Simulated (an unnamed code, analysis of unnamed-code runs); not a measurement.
# LaScO₃ (Pnma): migration barriers side by side

Aim: rank jumps of point defects in LaScO₃ (Pnma) by their barriers, and see how firm the order is.

Plane-wave DFT (PBE) in the unnamed code. For each hop both ends were relaxed and joined by a climbing-image band in a supercell, at fixed charge and with no image-charge correction. Cells with an odd electron count are spin-polarised. Left out are bands with an unsampled step, a second maximum, a lower structure on the way or a barrier under 0.03 eV, hosts that distort, and hops whose barrier moves by over a quarter on a mesh of more points; some further systems are held out of this collection. These are calculated values, not measurements.

### 1. The hops

A hop between unlike places has two barriers. The larger one, the climb from the lower place, is used for the ranking. Forward is the direction in which the atom was set to move. A move is called local where the atom goes under 2 Å and keeps its one covalent partner, or under 1.7 Å into a vacancy: alone, such a move is unlikely to carry an atom through the crystal.

| hop | charge | kind | largest displacement of an atom (Å) | forward (eV) | backward (eV) | host atoms | k-points | core time |
| --- | --- | --- | --- | --- | --- | --- | --- | --- |
| V_O hop, path a | +2 | jump | 2.72 | 0.48 | 0.48 | 40 | the zone centre alone | 9.9 min |
| V_O hop, path b | +2 | jump | 2.59 | 0.56 | 0.43 | 40 | one point at (¼, ¼, ¼) | 21 min |
| V_O hop, path c | +2 | jump | 2.77 | 1.03 | 0.87 | 40 | the zone centre alone | 38 min |
| V_O hop, path a | 0 | jump | 3.03 | 1.51 | 1.51 | 40 | the zone centre alone | 8.9 min |
| V_O hop, path b | 0 | jump | 2.86 | 1.49 | 1.81 | 40 | one point at (¼, ¼, ¼) | 21 min |
| V_O hop, path c | 0 | jump | 2.95 | 1.79 | 2.04 | 40 | the zone centre alone | 48 min |

### 2. The surroundings of the moving atom

For the atom that moves farthest (on an interstitialcy path it can be the one pushed off its site), the atoms within 15 % of the nearest distance describe the place that it leaves and the one that it passes.

| hop | charge | at the start | at the top | larger barrier (eV) |
| --- | --- | --- | --- | --- |
| V_O hop, path a | +2 | 2 Sc at 2.07 to 2.15 Å | 1 Sc at 1.96 Å | 0.48 |
| V_O hop, path b | +2 | 2 Sc at 2.05 to 2.18 Å | 1 Sc at 1.97 Å | 0.56 |
| V_O hop, path c | +2 | 2 Sc at 2.10 to 2.18 Å | 1 Sc at 1.95 Å | 1.03 |
| V_O hop, path a | 0 | 2 Sc at 2.12 Å and 1 La at 2.42 Å | 1 Sc at 1.93 Å | 1.51 |
| V_O hop, path b | 0 | 2 Sc at 2.09 to 2.15 Å and 1 La at 2.38 Å | 1 Sc at 1.95 Å | 1.81 |
| V_O hop, path c | 0 | 2 Sc at 2.12 Å and 1 La at 2.41 Å | 1 Sc at 1.92 Å | 2.04 |

### 3. Summary of results

```
larger barrier, V_O hop, path a, charge plus 2 : 0.48 eV
larger barrier, V_O hop, path b, charge plus 2 : 0.56 eV
larger barrier, V_O hop, path c, charge plus 2 : 1.03 eV
larger barrier, V_O hop, path a, charge 0      : 1.51 eV
larger barrier, V_O hop, path b, charge 0      : 1.81 eV
larger barrier, V_O hop, path c, charge 0      : 2.04 eV
```

Of the jumps kept, the larger barrier is lowest for V_O hop, path a at charge +2 (0.48 eV) and highest for V_O hop, path c at charge 0 (2.04 eV). With an assumed prefactor of 1e13 per second, one uphill hop a second along one path needs about 190 K for V_O hop, path a (+2) and 790 K for V_O hop, path c (0). Of the paths run at two charges, V_O hop, path b changes most, by the larger barrier: 0.56 eV at +2 and 1.81 eV at 0. Whether the added carriers are bound to the defect, and whether each charge is stable, wasn't tested. The sampling wasn't checked. The rows differ in cell or k-points. These are barriers of single jumps: diffusion also needs the defects, whose formation energies aren't counted here, and a chain of jumps that crosses the crystal. Other paths weren't searched, and for 2 of the 6 hops the top wasn't tested as a first-order saddle. Periodic copies stand 8.2 Å apart or more.

Measured cost of this study's runs, whether or not they are used above (unnamed code, PBE, cutoff 420 eV), on shared hosts:

| run | formula | atoms | charge | k-mesh | hardware | runs | wall time |
| --- | --- | --- | --- | --- | --- | --- | --- |
| cell relaxation | LaScO3 | 20 | 0 | 5×4×5 | 4 threads of Arm Neoverse V1 | 2 | 98 s to 1.7 min each |
| relaxation of atoms | La8Sc8O23 | 39 | 0 to +2 | 1×1×1 | 4 threads of Arm Neoverse V1 | 8 | 15 to 47 s each |
| nudged elastic band | La8Sc8O23 | 39 | 0 to +2 | 1×1×1 | 4 threads of Arm Neoverse V1 | 6 | 1.7 to 4.1 min each |
| saddle search | La8Sc8O23 | 39 | 0 to +2 | 1×1×1 | 4 threads of Arm Neoverse V1 | 2 | 2.7 to 6.6 min each |
| SCF | La8Sc8O23 | 39 | 0 | 1×1×1 | 4 threads of Arm Neoverse V1 | 1 | 12 s |
| nudged elastic band (altered settings) | La8Sc8O23 | 39 | 0 | 1×1×1 | 4 threads of Arm Neoverse V1 | 1 | 4.6 min |
| cell relaxation | LaScO3 | 20 | 0 | 5×4×5 | 4 threads of Arm Neoverse N1 | 1 | 2.7 min |
| relaxation of atoms | La8Sc8O23 | 39 | 0 to +2 | 1×1×1 | 4 threads of Arm Neoverse N1 | 4 | 28 to 36 s each |
| nudged elastic band | La8Sc8O23 | 39 | 0 to +2 | 1×1×1 | 4 threads of Arm Neoverse N1 | 2 | 8.6 to 11 min each |
| SCF | La8Sc8O23 | 39 | +2 | 1×1×1 | 4 threads of Arm Neoverse N1 | 1 | 9.4 s |
| saddle search | La8Sc8O23 | 39 | 0 to +2 | 1×1×1 | 4 threads of Arm Neoverse N1 | 2 | 2.5 to 4.1 min each |

[Logs are printed without paths, hosts, clocks, repeated set-up lines and the standing remarks that a program may print on its own settings, such as how far it seeks lower states.]

[Hosts, paths, dates, database ids (printed as entryN), source tags and the programs' standing remarks are cut or masked in the printed files.]
